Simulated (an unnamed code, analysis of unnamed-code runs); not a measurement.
Entries from a set of simulations; values are calculated unless marked as measured.

### Does the charge change how S moves in LaSF (P4/nmm)?

The cell holds 47 atoms: 16 La, 15 S and 16 F. Its edges and angles: a = 8.109 Å, b = 8.109 Å, c = 13.942 Å, α = 90.0°, β = 90.0°, γ = 90.0°. It derives from LaSF (space group P4/nmm). Nearest the centre at fractional (0.750, 0.250, 0.674): S10 at 2.03 Å, F34 at 2.21 Å, La43 at 2.28 Å, La32 at 2.28 Å, S44 at 2.79 Å, S33 at 2.80 Å, La7 at 3.53 Å, F47 at 3.54 Å.

* method: plane-wave PAW DFT, r2SCAN; nudged elastic band between two relaxed defect structures (and 2 further levels or steps)
* program: the unnamed code and analysis of the unnamed code runs 0.2.0
* settings of one run: cutoff 500 eV, 1×1×1 k-mesh, smearing width 0.01 eV, hop length ideal 4.0547 Å, images 5, climbing True, optimiser quadratic models, initial path linear, NEB f tol 0.05 eV/Å
* cost: 2 runs, 29 min in all on 8 threads of Arm Neoverse N1, shared host (the runs of this entry)
* notes: One k-point samples the zone, so gaps and level spacings can miss the band edges. The program’s warnings: band end points far apart and symmetry auto disabled. What this leaves open: sampling at the zone centre alone can move energies of charged and open-shell states by tenths of an eV or more in cells of this size; periodic copies of the defect are only 8.1 Å apart; spin–orbit coupling, which can matter with heavy atoms, is left out.
* barrier at charge plus 2: 2.47 eV
* barrier at charge 0: 2.51 eV

The barrier is lowest at charge +2 (2.47 eV) and highest at 0 (2.51 eV). No image-charge correction is applied.

[Hosts, paths, dates, database ids (printed as entryN), source tags and the programs' standing remarks are cut or masked in the printed files.]
